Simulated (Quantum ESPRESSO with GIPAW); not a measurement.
# Solid-state NMR of BPO4 by GIPAW

Wanted: NMR shieldings for each site of BPO4.

Program: Quantum ESPRESSO with GIPAW 8.0dev (patched build). Level of theory: DFT, PBEsol, plane-wave PAW (pslibrary 1.0.0 recipes), scalar-relativistic, GIPAW; a patched development version of the program. Results are calculated unless marked as measured.

**1. The structure**

It takes space group P3_121 (No. 152, trigonal). Conventional cell: a = 4.461 Å, b = 4.461 Å, c = 9.900 Å, α = 90.00°, β = 90.00°, γ = 120.00°. P has 4 O at 1.53 to 1.54 Å nearest. Nearest to O lie 1 B at 1.46 Å and 1 P at 1.54 Å. Nearest to O lie 1 B at 1.47 Å and 1 P at 1.53 Å. B has 4 O at 1.46 to 1.47 Å nearest. Farther neighbours and most contacts between anions are not listed.

The cell is an entry of the Crystallography Open Database; it need not be the form that is stable at ambient conditions.

This structure had its atoms relaxed beforehand (DFT, PBEsol, plane-wave PAW (pslibrary 1.0.0 recipes), Quantum ESPRESSO with GIPAW), starting from the database entry, since shieldings follow bond lengths closely.

**2. Ground state**

First the ground state. The response equations take the occupied wavefunctions as exact, so conv_thr is set much tighter than for an energy. No empty states are asked for: the response is solved without them. The mesh has a spacing of 0.41 Å⁻¹ at most. The PAW files were made with ld1.x from the pslibrary 1.0.0 recipes, with GIPAW reconstruction switched on.

The input, scf.in:

```
&control
  calculation = 'scf'
  prefix = 'x'
  outdir = './tmp/'
  pseudo_dir = './'
/
&system
  ibrav = 0
  nat = 18
  ntyp = 3
  ecutwfc = 55
  ecutrho = 330
  nbnd = 48
/
&electrons
  conv_thr = 1.0d-10
  mixing_beta = 0.7
  electron_maxstep = 100
/
ATOMIC_SPECIES
  P 30.974 P.pbesol-n-kjpaw_psl.1.0.0-gipaw.UPF
  O 15.999 O.pbesol-n-kjpaw_psl.1.0.0-gipaw.UPF
  B 10.810 B.pbesol-n-kjpaw_psl.1.0.0-gipaw.UPF
CELL_PARAMETERS angstrom
  4.46050000 0.00000000 0.00000000
  -2.23025000 3.86290631 0.00000000
  0.00000000 0.00000000 9.90000000
ATOMIC_POSITIONS crystal
  P 0.53754999 0.53754999 0.50000000
  P -0.00000000 0.46245001 0.16666667
  P 0.46245001 -0.00000000 0.83333333
  O 0.59547984 0.87015020 0.95028433
  O 0.12984980 0.72532964 0.28361767
  O 0.27467036 0.40452016 0.61695100
  O 0.87015020 0.59547984 0.04971567
  O 0.72532964 0.12984980 0.71638233
  O 0.40452016 0.27467036 0.38304900
  O 0.59742471 0.88443454 0.44471202
  O 0.11556546 0.71299016 0.77804536
  O 0.28700984 0.40257529 0.11137869
  O 0.88443454 0.59742471 0.55528798
  O 0.71299016 0.11556546 0.22195464
  O 0.40257529 0.28700984 0.88862131
  B 0.53680812 0.53680812 0.00000000
  B -0.00000000 0.46319188 0.66666667
  B 0.46319188 -0.00000000 0.33333333
K_POINTS automatic
  4 4 2 0 0 0
```

The run is started by

```
mpirun -np 4 pw.x -nk 4 -in scf.in > scf.out
```

Output:

```text
using ibrav=0 with symmetry is DISCOURAGED, use correct ibrav instead

     bravais-lattice index     =            0
     lattice parameter (alat)  =       8.4291  a.u.
     unit-cell volume          =    1151.1436 (a.u.)^3
     number of atoms/cell      =           18
     number of atomic types    =            3
     number of electrons       =        96.00
     number of Kohn-Sham states=           48
     kinetic-energy cutoff     =      55.0000  Ry
     charge density cutoff     =     330.0000  Ry
     scf convergence threshold =      1.0E-10
     mixing beta               =       0.7000
     number of iterations used =            8  plain     mixing
     Exchange-correlation= SLA-PW-PSX-PSC
                           (   1   4  10   8   0   0   0)
[...]
P                 5.00    30.97400     P ( 1.00)
     O                 6.00    15.99900     O ( 1.00)
     B                 3.00    10.81000     B ( 1.00)

      6 Sym. Ops. (no inversion) found ( 4 have fractional translation)
[...]
number of k points=     8
[...]
Dense  grid:   116635 G-vectors     FFT dimensions: (  50,  50, 120)

     Smooth grid:    63401 G-vectors     FFT dimensions: (  40,  40,  90)

     Check: negative core charge=   -0.000005

     Initial potential from superposition of free atoms

     starting charge      95.9987, renormalised to      96.0000
     Starting wfcs are   72 randomized atomic wfcs

     Self-consistent Calculation

     iteration #  1     ecut=    55.00 Ry     beta= 0.70
     Davidson diagonalization with overlap
     ethr =  1.00E-02,  avg # of iterations =  2.0

     total energy              =    -688.41877795 Ry
     estimated scf accuracy    <       4.67892019 Ry

     iteration #  2     ecut=    55.00 Ry     beta= 0.70
     Davidson diagonalization with overlap
     ethr =  4.87E-03,  avg # of iterations =  6.8

     total energy              =    -691.49509723 Ry
     estimated scf accuracy    <       2.20902894 Ry

     iteration #  3     ecut=    55.00 Ry     beta= 0.70
     Davidson diagonalization with overlap
     ethr =  2.30E-03,  avg # of iterations =  2.0

     total energy              =    -691.36385108 Ry
     estimated scf accuracy    <       0.60535433 Ry

[...]
total energy              =    -691.93771452 Ry
[...]
iteration # 35     ecut=    55.00 Ry     beta= 0.70
     Davidson diagonalization with overlap
     ethr =  3.18E-13,  avg # of iterations =  2.0

     total energy              =    -691.93771452 Ry
     estimated scf accuracy    <          1.5E-10 Ry

     iteration # 36     ecut=    55.00 Ry     beta= 0.70
     Davidson diagonalization with overlap
     ethr =  1.59E-13,  avg # of iterations =  2.0

     End of self-consistent calculation
     [one-electron energies left out]

!    total energy              =    -691.93771452 Ry
     total all-electron energy =     -3999.147920 Ry
     estimated scf accuracy    <          8.2E-11 Ry

     The total energy is the sum of the following terms:
     one-electron contribution =    -145.30514785 Ry
     hartree contribution      =     131.69707995 Ry
     xc contribution           =    -112.13683237 Ry
     ewald contribution        =    -318.77748793 Ry
     one-center paw contrib.   =    -247.41532632 Ry

     convergence has been achieved in  36 iterations
[...]
JOB DONE.
```

It took 2.2 min on 4 MPI ranks of Arm Neoverse V1, shared host; peak memory 1 GiB.

It converged in 36 cycles to an estimated accuracy of 8e-11 Ry, on 8 irreducible k-points.

**3. Shieldings**

A uniform field breaks periodicity, so gipaw.x applies it as a wave of small q and takes the limit. It solves for the first-order states, builds the induced current and gets the field at each nucleus by Biot–Savart; the PAW spheres add what the smooth waves miss near the nuclei. pawproj makes the reconstruction use the PAW data sets' own projectors.

The input, nmr.in:

```
&inputgipaw
  job = 'nmr'
  prefix = 'x'
  tmp_dir = './tmp/'
  restart_mode = 'from_scratch'
  verbosity = 'low'
  q_gipaw = 0.01
  spline_ps = .true.
  conv_threshold = 1.0d-11
  use_nmr_macroscopic_shape = .false.
  pawproj(1) = .true.
  pawproj(2) = .true.
  pawproj(3) = .true.
/
```

The run is started by

```
mpirun -np 4 gipaw.x -in nmr.in > nmr.out
```

Output:

```text
[banner, memory and clock lines left out]
[a note of our patched build left out]

     Parallelizing q-star over 1 images

     IMPORTANT: XC functional enforced from input :
     Exchange-correlation= PBESOL
                           (   1   4  10   8   0   0   0)
     Any further DFT definition will be discarded
     Please, verify this is what you really want

     Check: negative core charge=   -0.000005
[...]
WARNING: some symmetry operations do not permute x, y and z, so the susceptibility and the shape term are
     wrong: all shieldings move alike (in wurtzite BN nosym gave 13 and 6 ppm more at 3 and 6 points an axis).
     Run pw.x with nosym, and raise the mesh until the susceptibility stays

     alpha_pv=     43.1075 eV

     spline_ps is .false., expect some extrapolation errors

     q-space interpolation up to    66.00 Rydberg

     GIPAW job: nmr
     NMR macroscopic correction: no
[...]
Computing the magnetic susceptibility     isolve=0    ethr=  0.1000E-10
     Starting from scratch
     k-point #    1 of     8      pool #  1    cpu time:       1.4
[...]
End of magnetic susceptibility calculation

     f-sum rule (1st term):
           -90.6459          0.0000         -0.0000
             0.0000        -90.6459         -0.0000
             0.0000          0.0000        -90.6509

     f-sum rule (2nd term):
            -2.1806          0.0000          0.0000
             0.0000         -2.1806         -0.0000
            -0.0000         -0.0000         -2.1751

     f-sum rule (should be   -92.8207):
           -92.8265          0.0000         -0.0000
             0.0000        -92.8265         -0.0000
             0.0000         -0.0000        -92.8260

[... susceptibilities left out ...]
     Contributions to the NMR chemical shifts: -------------------------------

     Macroscopic shape contribution in ppm:                    0.00
             0.0000          0.0000          0.0000
             0.0000          0.0000          0.0000
             0.0000          0.0000          0.0000

     Core contribution in ppm:

     Atom  1  P   pos: (  0.268775  0.465532  1.109741)  core sigma:         907.87
     Atom  2  P   pos: ( -0.231225  0.400493  0.369914)  core sigma:         907.87
     Atom  3  P   pos: (  0.462450  0.000000  1.849568)  core sigma:         907.87
     Atom  4  O   pos: (  0.160405  0.753572  2.109139)  core sigma:         270.50
     Atom  5  O   pos: ( -0.232815  0.628154  0.629484)  core sigma:         270.50
     Atom  6  O   pos: (  0.072410  0.350325  1.369312)  core sigma:         270.50
     Atom  7  O   pos: (  0.572410  0.515701  0.110343)  core sigma:         270.50
     Atom  8  O   pos: (  0.660405  0.112453  1.589998)  core sigma:         270.50
     Atom  9  O   pos: (  0.267185  0.237872  0.850170)  core sigma:         270.50
     Atom 10  O   pos: (  0.155207  0.765943  0.987030)  core sigma:         270.50
     Atom 11  O   pos: ( -0.240930  0.617468  1.726858)  core sigma:         270.50
     Atom 12  O   pos: (  0.085722  0.348640  0.247203)  core sigma:         270.50
     Atom 13  O   pos: (  0.585722  0.517385  1.232452)  core sigma:         270.50
     Atom 14  O   pos: (  0.655207  0.100083  0.492624)  core sigma:         270.50
     Atom 15  O   pos: (  0.259070  0.248558  1.972279)  core sigma:         270.50
     Atom 16  B   pos: (  0.268404  0.464889  0.000000)  core sigma:         164.77
     Atom 17  B   pos: ( -0.231596  0.401136  1.479655)  core sigma:         164.77
     Atom 18  B   pos: (  0.463192  0.000000  0.739827)  core sigma:         164.77

     Bare contribution in ppm:

     Atom  1  P   pos: (  0.268775  0.465532  1.109741)  bare sigma:         -41.59
[...]
Atom  2  P   pos: ( -0.231225  0.400493  0.369914)  bare sigma:         -41.59
[...]
Atom  3  P   pos: (  0.462450  0.000000  1.849568)  bare sigma:         -41.59
[...]
Atom  4  O   pos: (  0.160405  0.753572  2.109139)  bare sigma:          41.52
[...]
Atom  5  O   pos: ( -0.232815  0.628154  0.629484)  bare sigma:          41.52
[...]
Atom  6  O   pos: (  0.072410  0.350325  1.369312)  bare sigma:          41.52
[...]
Atom  7  O   pos: (  0.572410  0.515701  0.110343)  bare sigma:          41.52
[...]
Atom  8  O   pos: (  0.660405  0.112453  1.589998)  bare sigma:          41.52
[...]
Atom  9  O   pos: (  0.267185  0.237872  0.850170)  bare sigma:          41.52
[...]
Atom 10  O   pos: (  0.155207  0.765943  0.987030)  bare sigma:          43.28
[...]
Atom 11  O   pos: ( -0.240930  0.617468  1.726858)  bare sigma:          43.28
[...]
Atom 12  O   pos: (  0.085722  0.348640  0.247203)  bare sigma:          43.28
[...]
Atom 13  O   pos: (  0.585722  0.517385  1.232452)  bare sigma:          43.28
[...]
Atom 14  O   pos: (  0.655207  0.100083  0.492624)  bare sigma:          43.28
[...]
Atom 15  O   pos: (  0.259070  0.248558  1.972279)  bare sigma:          43.28
[...]
Atom  7  O   pos: (  0.572410  0.515701  0.110343)  para_oo sigma:          -2.94
[...]
Atom  8  O   pos: (  0.660405  0.112453  1.589998)  para_oo sigma:          -2.94
[...]
Atom  9  O   pos: (  0.267185  0.237872  0.850170)  para_oo sigma:          -2.94
[...]
Atom 10  O   pos: (  0.155207  0.765943  0.987030)  para_oo sigma:          -3.08
[...]
Atom 11  O   pos: ( -0.240930  0.617468  1.726858)  para_oo sigma:          -3.08
[...]
Atom 12  O   pos: (  0.085722  0.348640  0.247203)  para_oo sigma:          -3.08
[...]
Atom 13  O   pos: (  0.585722  0.517385  1.232452)  para_oo sigma:          -3.08
[...]
Atom 14  O   pos: (  0.655207  0.100083  0.492624)  para_oo sigma:          -3.08
[...]
Atom 15  O   pos: (  0.259070  0.248558  1.972279)  para_oo sigma:          -3.08
[...]
Atom 16  B   pos: (  0.268404  0.464889  0.000000)  para_oo sigma:          -0.15
[...]
Atom 17  B   pos: ( -0.231596  0.401136  1.479655)  para_oo sigma:          -0.15
[...]
Atom 18  B   pos: (  0.463192  0.000000  0.739827)  para_oo sigma:          -0.15
[...]
Paramagnetic US L_R Q_R contribution in ppm:

     Atom  1  P   pos: (  0.268775  0.465532  1.109741)  para_lq sigma:          24.80
[...]
Atom  2  P   pos: ( -0.231225  0.400493  0.369914)  para_lq sigma:          24.80
[...]
Atom  3  P   pos: (  0.462450  0.000000  1.849568)  para_lq sigma:          24.80
[...]
Atom  4  O   pos: (  0.160405  0.753572  2.109139)  para_lq sigma:        -202.67
[...]
Atom  5  O   pos: ( -0.232815  0.628154  0.629484)  para_lq sigma:        -202.67
[...]
Atom  6  O   pos: (  0.072410  0.350325  1.369312)  para_lq sigma:        -202.67
[...]
Atom  7  O   pos: (  0.572410  0.515701  0.110343)  para_lq sigma:        -202.67
[...]
Atom  8  O   pos: (  0.660405  0.112453  1.589998)  para_lq sigma:        -202.67
[...]
Atom  9  O   pos: (  0.267185  0.237872  0.850170)  para_lq sigma:        -202.67
[...]
Atom 10  O   pos: (  0.155207  0.765943  0.987030)  para_lq sigma:        -202.32
[...]
Atom 11  O   pos: ( -0.240930  0.617468  1.726858)  para_lq sigma:        -202.32
[...]
Atom 12  O   pos: (  0.085722  0.348640  0.247203)  para_lq sigma:        -202.32
[...]
Atom 13  O   pos: (  0.585722  0.517385  1.232452)  para_lq sigma:        -202.32
[...]
Atom 14  O   pos: (  0.655207  0.100083  0.492624)  para_lq sigma:        -202.32
[...]
Atom 15  O   pos: (  0.259070  0.248558  1.972279)  para_lq sigma:        -202.32
[...]
Atom 16  B   pos: (  0.268404  0.464889  0.000000)  para_lq sigma:          -3.22
[...]
Atom 17  B   pos: ( -0.231596  0.401136  1.479655)  para_lq sigma:          -3.22
[...]
Atom 18  B   pos: (  0.463192  0.000000  0.739827)  para_lq sigma:          -3.22
[...]
Total NMR chemical shifts in ppm: ---------------------------------------
     (adopting the Simpson convention for anisotropy and asymmetry)-----------

     Atom  1  P   pos: (  0.268775  0.465532  1.109741)  Total sigma:         314.97
           314.7414          8.0205        -19.4263
             8.0205        324.0027         11.2158
            27.7473        -16.0199        306.1765

     P       1    anisotropy:     20.49    eta:    0.7601
[...]
Atom  2  P   pos: ( -0.231225  0.400493  0.369914)  Total sigma:         314.97
[... its tensor is left out ...]
     Atom  3  P   pos: (  0.462450  0.000000  1.849568)  Total sigma:         314.97
[... its tensor is left out ...]
     Atom  4  O   pos: (  0.160405  0.753572  2.109139)  Total sigma:         153.66
           150.2534        -15.2826         21.1117
            -8.4980        136.5678        -12.4260
            23.7467        -16.5570        174.1605

     O       4    anisotropy:     60.00    eta:    0.2031
[...]
Atom  5  O   pos: ( -0.232815  0.628154  0.629484)  Total sigma:         153.66
[... its tensor is left out ...]
     Atom  6  O   pos: (  0.072410  0.350325  1.369312)  Total sigma:         153.66
[... its tensor is left out ...]
     Atom  7  O   pos: (  0.572410  0.515701  0.110343)  Total sigma:         153.66
[... its tensor is left out ...]
     Atom  8  O   pos: (  0.660405  0.112453  1.589998)  Total sigma:         153.66
[... its tensor is left out ...]
     Atom  9  O   pos: (  0.267185  0.237872  0.850170)  Total sigma:         153.66
[... its tensor is left out ...]
     Atom 10  O   pos: (  0.155207  0.765943  0.987030)  Total sigma:         159.41
           138.7701        -16.4680          3.0403
           -16.3009        189.5301        -22.1291
             3.7798        -17.8810        149.9364

     O      10    anisotropy:     64.11    eta:    0.2188
[...]
Atom 11  O   pos: ( -0.240930  0.617468  1.726858)  Total sigma:         159.41
[... its tensor is left out ...]
     Atom 12  O   pos: (  0.085722  0.348640  0.247203)  Total sigma:         159.41
[... its tensor is left out ...]
     Atom 13  O   pos: (  0.585722  0.517385  1.232452)  Total sigma:         159.41
[... its tensor is left out ...]
     Atom 14  O   pos: (  0.655207  0.100083  0.492624)  Total sigma:         159.41
[... its tensor is left out ...]
     Atom 15  O   pos: (  0.259070  0.248558  1.972279)  Total sigma:         159.41
[... its tensor is left out ...]
     Atom 16  B   pos: (  0.268404  0.464889  0.000000)  Total sigma:          90.21
            90.6621          0.1981         -3.0478
             0.1981         90.8908          1.7596
             2.5574         -1.4765         89.0787

     B      16    anisotropy:     -1.78    eta:    0.3417
[...]
Atom 17  B   pos: ( -0.231596  0.401136  1.479655)  Total sigma:          90.21
[... its tensor is left out ...]
     Atom 18  B   pos: (  0.463192  0.000000  0.739827)  Total sigma:          90.21
[... its tensor is left out ...]
```

It took 11 min on 4 MPI ranks; peak memory 0.6 GiB; 45 min of CPU time.

The f-sum rule is met to 0.0058 of 92.8 (0.006 %). Converged shieldings require that this miss be small, but a small miss does not prove them. gipaw.x warns that with these symmetry operations the susceptibility and the shape term are unreliable; the other terms are not touched.

From the symmetric part of each tensor, with principal values σ11 ≤ σ22 ≤ σ33: σ_iso is their mean, the span is σ33 − σ11 and the skew 3(σ_iso − σ22)/span. (gipaw.x prints an anisotropy in another convention.)

```
site  atom no.  atoms in cell  σ_iso (ppm)  span (ppm)   skew
   P         1              3        315.0        25.7   0.19
O(1)         4              6        153.7        64.1   0.75
O(2)        10              6        159.4        68.8   0.73
   B        16              3         90.2         2.0  -0.59
```

The macroscopic shape term is switched off. For a spherical sample the valence susceptibility of this run would add about 9 ppm to every site, a rough estimate, since the susceptibility converges slowly and lacks part of the PAW terms, above all in hexagonal and trigonal cells. Differences within the crystal don't depend on it, but shieldings of different compounds can't be compared to better than a few ppm without it.

In this run the largest span is that of O(2) (site symmetry 1), with principal values 133.4, 142.7 and 202.2 ppm.

11B and 17O also have a quadrupolar coupling here. It is not given: on PAW files the efg job of this gipaw.x leaves out the augmentation charge of neighbouring atoms and can miss by tens of per cent.

**4. From shieldings to shifts**

A shielding is counted from the bare nucleus and a shift from a reference compound, with the opposite sign. Here the reference is a mean over several measured solids, with the slope held at one.

To turn shieldings into shifts, lines fitted to measured solids are used. 11B: δ = (95.8 − σ), zero at BF3.Et2O, fitted to 4 measured values, from BN, Ca(BH4)2 and LiBH4, with a scatter of 2.2 ppm r.m.s., with σ taken with the shape term of a sphere (9.3 ppm here). Kinds of site that fitted badly were split off after the misses were seen, so the scatter is that of the points kept.

Covalently bonded atoms count as neighbours within 1.18 times the sum of their radii. Otherwise a cation's neighbours lie within 1.2 times its shortest bond (1.3 for large cations, each anion's radius taken off where they differ), and an anion's are the cations that count it.

```
site  atom no.  atoms in cell          surroundings     bonds (Å)  δ_iso (ppm)
   P         1              3           PO4, Q4(4B)  1.53 to 1.54            -
O(1)         4              6  bridging B-O-P, 137°  1.46 to 1.54            -
O(2)        10              6  bridging B-O-P, 137°  1.47 to 1.53            -
   B        16              3                   BO4  1.46 to 1.47         -3.7
```

The 2 O sites spread over 5.8 ppm in shielding, from O(1) (least shielded) to O(2).

**5. Summary of results**

```
11B shift                        : -3.7 ppm
31P shielding without shape term : 315.0 ppm
17O shielding without shape term : 153.7, 159.4 ppm
```

**Reading.** 11B has one site (BO4), with isotropic shift -3.7 ppm. No sound run at another cutoff or mesh is at hand, so convergence rests on the f-sum rule and on experience with these files. This build of gipaw.x prints that it is not audited and that its numbers are no references by themselves. It also reports spline_ps as false although the input sets it; why was not traced. The sphere term behind these shifts is unreliable in hexagonal and trigonal cells, by up to a few ppm.

[Banner, clock, file and message-heading lines were taken out of the pw.x and gipaw.x logs.]

[Logs are printed without paths, hosts, clocks, repeated set-up lines and the standing remarks that a program may print on its own settings, such as how far it seeks lower states.]

[Hosts, paths, dates, database ids (printed as entryN), source tags and the programs' standing remarks are cut or masked in the printed files.]

[Where no reference line passes its bar on scatter, no shift is given, so a measured shift of this compound may stand uncompared.]
